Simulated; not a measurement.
# TiSe2 (P-3m1): coupling and resistivity by level of theory, part 2 of 2

Each step names its level of theory.

So far, coupling constant λ: step 4 (resistivity: LDA at its own relaxed cell) 0.383; step 6 (resistivity: PBEsol at its own relaxed cell) 0.395. Also resistivity at 300 K (μΩ cm): step 4 60.5; step 6 78.3.

## Step 7: Electron–phonon run: the database cell, unrelaxed

The base functional is run at the starting cell, unrelaxed, so that the lattice constant is the database's and not the functional's.

This step: DFT PBE, scalar-relativistic, plane waves, PAW.

Contents of input.yaml:

```yaml
crystal:
  lattice:
    - [3.536, 0.0, 0.0]
    - [-1.768, 3.0622658278, 0.0]
    - [0.0, 0.0, 6.004]
  atoms:
    - { symbol: Ti, position: [0.0, 0.0, 0.0] }
    - { symbol: Se, position: [0.3333333333, 0.6666666667, 0.2552] }
    - { symbol: Se, position: [0.6666666667, 0.3333333333, 0.7448] }
kpoints:
  mp_grid: { grid: [9, 9, 4] }
hamiltonian:
  xc: pbe
scf:
  occupations: { method: methfessel_paxton, width: 0.2 }
output:
  eigenvalues: true
phonons:
  method: dfpt
  qmesh: [3, 3, 1]
  temperatures: { t_max: 1000, t_step: 50 }
  qpath:
    path:
      - [[0.0, 0.0, 0.0], [0.5, 0.0, 0.0], [0.33333333, 0.33333333, 0.0], [0.0, 0.0, 0.0], [0.0, 0.0, 0.5], [0.5, 0.0, 0.5], [0.33333333, 0.33333333, 0.5], [0.0, 0.0, 0.5]]
      - [[0.5, 0.0, 0.5], [0.5, 0.0, 0.0]]
      - [[0.33333333, 0.33333333, 0.5], [0.33333333, 0.33333333, 0.0]]
    npoints: 10
  electrical_resistivity:
    mesh: [12, 12, 8]
    temperatures: [20.0, 50.0, 80.0, 100.0, 150.0, 200.0, 273.0, 300.0, 400.0, 500.0, 600.0, 800.0]
  superconductivity: { mesh: [12, 12, 8], eliashberg_equations: false }
```

Started as:

```
dft run input.yaml --threads 8 --pin off --max-ram 16384MiB --backend cpu --events-out ev --progress --plain --runs-dir out
```

The job ended after 85 s (8 threads of Arm Neoverse V1, shared host; peak memory 1.2 GiB).

This step gave:

- volume per atom: 21.67 Å³
- zero point energy: 0.09018 eV/cell
- highest frequency, solved or plainly interpolated: 311.4 cm⁻¹
- Debye temperature (second moment): 322 K
- resistivity at 300 K: 115.1 μΩ cm, mean of the axes
- coupling constant λ: 0.3641
- density of states at the Fermi level: 0.4082 states/eV a spin and cell
- log mean phonon energy ħω_log: 15.86 meV
- transport coupling constant λ_tr: 0.5507, 0.5507, 0.3145 (xx, yy, zz)
- Drude plasma energy: 2.252, 2.252, 1.535 eV (xx, yy, zz)
- resistivity times mean free path: 43.96, 43.96, 72.9 × 10⁻¹⁶ Ω m² (xx, yy, zz)
- second-moment phonon energy ħω₂: 18.03 meV

The Eliashberg function α²F has structure finer than the step of the table below, so its rows give means over 1 meV, whole bins alone (the curve runs from 0.151 to 38.5 meV). Peaks (meV: height): α²F 12.8: 0.450, 14.9: 0.405, 17.9: 0.374, 21.9: 0.310, 27.6: 0.197, 38.2: 0.0705; α²F tr 12.8: 0.585, 14.9: 0.527, 17.9: 0.489, 21.9: 0.362, 27.6: 0.36, 38.2: 0.110.

The Eliashberg function α²F by phonon energy; means over each step:

```csv
phonon energy (meV),α²F,α²F tr
1,7.2e-6,7.2e-6
2,2.6e-4,1.9e-4
3,0.00120,0.00102
4,0.00292,0.00284
5,0.00496,0.00543
6,0.00603,0.00749
7,0.00683,0.00875
8,0.00823,0.0101
9,0.0121,0.0132
10,0.0252,0.0242
11,0.0590,0.0627
12,0.169,0.220
13,0.392,0.518
14,0.284,0.371
15,0.328,0.415
16,0.169,0.213
17,0.140,0.195
18,0.266,0.341
19,0.109,0.120
20,0.0738,0.0905
21,0.103,0.125
22,0.152,0.183
23,0.0218,0.0220
24,0.0335,0.0319
25,0.0468,0.0535
26,0.0527,0.0881
27,0.104,0.181
28,0.142,0.254
29,0.0706,0.108
30,0.0424,0.0499
31,0.00752,0.00884
32,2.4e-4,3.5e-4
33,0.00483,0.00578
34,0.0351,0.0428
35,0.0548,0.0696
36,0.0494,0.0668
37,0.0546,0.0822
```

By its own test the run is not converged in the mesh. λ = 0.364 and 115 μΩ cm at 300 K. This session holds no earlier run at the same level of theory and cell to set it against. The run's own test puts 74 % between its two finest meshes on the component of the resistivity at 300 K that moves most, so it is not converged.

## Step 8: Relaxing tightly for phonons (PBE, PseudoDojo norm-conserving pseudopotentials)

Total energies from different potential files don't compare. The cutoff isn't typed and follows the default for these files.

This step: DFT PBE, scalar-relativistic, plane waves, PseudoDojo norm-conserving pseudopotentials.

Contents of input.yaml:

```yaml
crystal:
  lattice:
    - [3.5427033391, 0.0, 0.0]
    - [-1.7713516695, 3.0680710897, 0.0]
    - [0.0, 0.0, 6.7262013188]
  atoms:
    - { symbol: Ti, position: [0.0, 0.0, 0.0] }
    - { symbol: Se, position: [0.3333333333, 0.6666666667, 0.2299058355] }
    - { symbol: Se, position: [0.6666666667, 0.3333333333, 0.7700941645] }
kpoints:
  mp_grid: { grid: [9, 9, 4] }
hamiltonian:
  xc: pbe
  pseudopotentials: { kind: nc, accuracy: standard }
scf:
  occupations: { method: methfessel_paxton, width: 0.2 }
output:
  forces: true
  stress: true
  eigenvalues: true
relax:
  adjacent_minimum: "off"
  f_tol: 0.001
  max_steps: 60
  cell: { stress_tol: 0.01 }
```

The job ended after 11 s (8 threads; peak memory 0.85 GiB; 79 s of CPU time).

Little changed from the start: no atom moved by 0.005 Å and no cell edge by 0.1 %.

This step gave:

* pressure: 6.66e-4 GPa
* volume per atom: 24.40 Å³

The largest force is now 4.9e-4 eV/Å and the largest stress component 0.0011 GPa, small enough for phonons.

## Step 9: Electron–phonon run: PseudoDojo files

Another set of potentials is tried, at its own relaxed cell, which can differ from that of the runs before.

Contents of input.yaml:

```yaml
crystal:
  lattice:
    - [3.544462566, 0.0, 0.0]
    - [-1.772231283, 3.0695946249, 0.0]
    - [0.0, 0.0, 6.7269443985]
  atoms:
    - { symbol: Ti, position: [0.0, 0.0, 0.0] }
    - { symbol: Se, position: [0.3333333333, 0.6666666667, 0.2297113558] }
    - { symbol: Se, position: [0.6666666667, 0.3333333333, 0.7702886442] }
kpoints:
  mp_grid: { grid: [9, 9, 3] }
hamiltonian:
  xc: pbe
  pseudopotentials: { kind: nc, accuracy: standard }
scf:
  occupations: { method: methfessel_paxton, width: 0.2 }
output:
  eigenvalues: true
phonons:
  method: dfpt
  qmesh: [3, 3, 1]
  temperatures: { t_max: 1000, t_step: 50 }
  qpath:
    path:
      - [[0.0, 0.0, 0.0], [0.5, 0.0, 0.0], [0.33333333, 0.33333333, 0.0], [0.0, 0.0, 0.0], [0.0, 0.0, 0.5], [0.5, 0.0, 0.5], [0.33333333, 0.33333333, 0.5], [0.0, 0.0, 0.5]]
      - [[0.5, 0.0, 0.5], [0.5, 0.0, 0.0]]
      - [[0.33333333, 0.33333333, 0.5], [0.33333333, 0.33333333, 0.0]]
    npoints: 10
  electrical_resistivity:
    mesh: [12, 12, 8]
    temperatures: [20.0, 50.0, 80.0, 100.0, 150.0, 200.0, 273.0, 300.0, 400.0, 500.0, 600.0, 800.0]
  superconductivity: { mesh: [12, 12, 8], eliashberg_equations: false }
```

The job ended after 7.7 min (8 threads; peak memory 3 GiB).

The run ended with an error.

The program's message: “electrical resistivity: the lowest mode at the wavevector [0.0000, 0.0000, -0.5000] has zero frequency, as a layer's or a chain's that nothing holds: the electrons' scattering needs a crystal or sheet …”

On so coarse a q mesh the interpolation leaves a mode at zero frequency, and the run stops; a finer q mesh removes it.

## Step 10: Electron–phonon run: finite displacements

Finite displacements in a supercell are the other road to force constants and couplings; here with the base functional.

This step: DFT PBE, scalar-relativistic, plane waves, PAW.

input.yaml, as its differences from that of step 9:

```diff
@@ -2,9 +2,9 @@
   lattice:
-    - [3.544462566, 0.0, 0.0]
-    - [-1.772231283, 3.0695946249, 0.0]
-    - [0.0, 0.0, 6.7269443985]
+    - [3.5431818885, 0.0, 0.0]
+    - [-1.7715909442, 3.0684855257, 0.0]
+    - [0.0, 0.0, 6.7482874235]
   atoms:
     - { symbol: Ti, position: [0.0, 0.0, 0.0] }
-    - { symbol: Se, position: [0.3333333333, 0.6666666667, 0.2297113558] }
-    - { symbol: Se, position: [0.6666666667, 0.3333333333, 0.7702886442] }
+    - { symbol: Se, position: [0.3333333333, 0.6666666667, 0.2290920918] }
+    - { symbol: Se, position: [0.6666666667, 0.3333333333, 0.7709079082] }
 kpoints:
@@ -13,3 +13,2 @@
   xc: pbe
-  pseudopotentials: { kind: nc, accuracy: standard }
 scf:
@@ -19,4 +18,4 @@
 phonons:
-  method: dfpt
-  qmesh: [3, 3, 1]
+  method: fd
+  supercell: [3, 3, 1]
   temperatures: { t_max: 1000, t_step: 50 }
```

The job ended after 1.7 min (8 threads; peak memory 5.8 GiB).

The run ended with an error.

The program's message: “electrical resistivity: the lowest mode at the wavevector [0.0000, 0.0000, 0.2500] has zero frequency, as a layer's or a chain's that nothing holds: the electrons' scattering needs a crystal or sheet …”

On so coarse a q mesh the interpolation leaves a mode at zero frequency, and the run stops; a finer q mesh removes it.

## Step 11: The variants together

Series, by row:

```csv
run,change,level of theory,method,q mesh or supercell,k mesh,scattering mesh,smearing,volume (Å³/atom),N(E_F) (states/eV/spin),lambda,omega_log (meV),rho 300 K (μΩ cm),core-minutes,wall (s)
lda,LDA at its own relaxed cell,"LDA, scalar-relativistic, PAW",dfpt,3x3x1,9x9x4,12x12x8,methfessel_paxton 0.2,19.77,0.5079,0.3831,18.34,60.46,9.3,77
pbesol,PBEsol at its own relaxed cell,"PBEsol, scalar-relativistic, PAW",dfpt,3x3x1,9x9x4,12x12x8,methfessel_paxton 0.2,20.64,0.4709,0.3949,17.19,78.3,9.7,81
start,"the database cell, unrelaxed","PBE, scalar-relativistic, PAW",dfpt,3x3x1,9x9x4,12x12x8,methfessel_paxton 0.2,21.67,0.4082,0.3641,15.86,115.1,10,85
```

## Step 12: Summary of results

```json
{
 "run": "LDA, q 3×3×1, k 9×9×4, scattering 12×12×8 (LDA at its own relaxed cell)",
 "coupling constant λ": "0.383",
 "log mean phonon energy ħω_log": "18.3 meV",
 "states at the Fermi level": "0.508 states/eV/spin/cell",
 "resistivity at 300 K": "60.0, 60.0, 61.4 μΩ cm (xx, yy, zz)",
 "Drude plasma energy": "3.04, 3.04, 2.50 eV (xx, yy, zz)",
 "resistivity times mean free path": "27.7, 27.7, 36.8 × 10⁻¹⁶ Ω m² (xx, yy, zz)",
 "change between its two finest scattering meshes": "λ 25 %, resistivity at 300 K 54 %",
 "time of that run": "77 s"
}
```

**Reading.** Over the 3 runs that ended, ρ(300 K) of TiSe2 (P-3m1) spans 60.5 to 115 μΩ cm and λ 0.364 to 0.395; the run with the database cell, unrelaxed lies farthest from the median resistivity of 78.3 (+47 %). The coupling is moderate (λ = 0.38 in the run with LDA at its own relaxed cell), so phonons raise the electrons' mass at the Fermi surface by about 38 %, if this value holds on finer meshes. This may be a metal at this level alone: the functional, the spin order or a missing U can close a gap that the real material has. By the run's own test λ moves by 25 % between the two scattering meshes. Values of ρ(T) under 50 K rest on the softest modes, mostly interpolated ones, and are the least sure of the table. The high-temperature form ρ = 2π k_B T λ_tr/(ħ ε₀ ω_p²) gives 70.0 μΩ cm along x at 300 K, against 60.0 from the Boltzmann equation. Ziman's lowest order at 300 K, 65.4, lies between: the step down to it comes mostly from the finite phonon energies, and the full solution lies lower still, since it lets the current shift to the states that scatter least. By their share in the modes' patterns, Se atoms take 64 % of λ. The three lowest branches give 48 % of λ. By the run's own test, which takes the component that moves most, the resistivity at 300 K moves by 54 % between its two finest scattering meshes, so it is not converged. In the run quoted no mode is imaginary at the wavevectors of the 3×3×1 mesh; wavevectors off that mesh are interpolated. The q mesh has a single point along one axis, so the branches along it come from the interpolation and are rough. Only scattering by harmonic phonons counts; impurities, grain boundaries and thermal expansion are left out. The phonon runs are not spin-polarised.

[Logs are printed without paths, hosts, clocks, repeated set-up lines and the standing remarks that a program may print on its own settings, such as how far it seeks lower states.]

[Hosts, paths, dates, database ids (printed as entryN), source tags and the programs' standing remarks are cut or masked in the printed files.]
